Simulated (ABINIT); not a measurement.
An input for ABINIT 10.8.3 (CsBH4 (F-43m)):

```
acell 3*1.0 Angstrom
rprim 
  0.000000000000 3.665985860000 3.665985860000
  3.665985860000 0.000000000000 3.665985860000
  3.665985860000 3.665985860000 0.000000000000
ntypat 3
znucl 55 5 1
natom 6
typat 1 2 3 3 3 3
xred 
  0.000000000000 0.000000000000 0.000000000000
  0.500000000000 0.500000000000 0.500000000000
  0.596621622500 0.596621622500 0.596621622500
  0.210135132500 0.596621622500 0.596621622500
  0.596621622500 0.596621622500 0.210135132500
  0.596621622500 0.210135132500 0.596621622500
pp_dirpath "pseudos"
pseudos "Cs.upf, B.upf, H.upf"
ecut 34
ngkpt 6 6 6
nshiftk 1
shiftk 0 0 0
kptopt 1
chksymbreak 0
nband 15
occopt 1
tolvrs 1e-10
nstep 60
prtwf 0
optforces 0
optstress 0
indata_prefix "in"
outdata_prefix "out"
tmpdata_prefix "tmp"
```

```sh
OMP_NUM_THREADS=1 mpirun -n 4 abinit run.abi > log
```

**Question.** How long will it take on 4 MPI ranks of Arm Neoverse V1, shared host, and how much memory?

It took 23 s; on shared hardware allow 12 s to 46 s. Peak host memory was 0.4 GiB.

[Paths, hosts, dates, memory and timing lines, banners, echoed tables and standing remarks are left out of the program output.]

[Logs are printed without paths, hosts, clocks, repeated set-up lines and the standing remarks that a program may print on its own settings, such as how far it seeks lower states.]

[Runs of the session that timed out or met a known fault of the program may be left out.]

[Hosts, paths, dates, database ids (printed as entryN), source tags and the programs' standing remarks are cut or masked in the printed files.]

[G0W0 gaps are taken among the corrected bands and points alone; a level outside them can change the order at an edge.]

[Where the unnamed code stands beside ABINIT at settings called matched, ABINIT's density can come from a denser mesh and the files from another edition; pairs whose starting gaps differed by over 0.03 eV were left out, so agreement reads better than it is.]
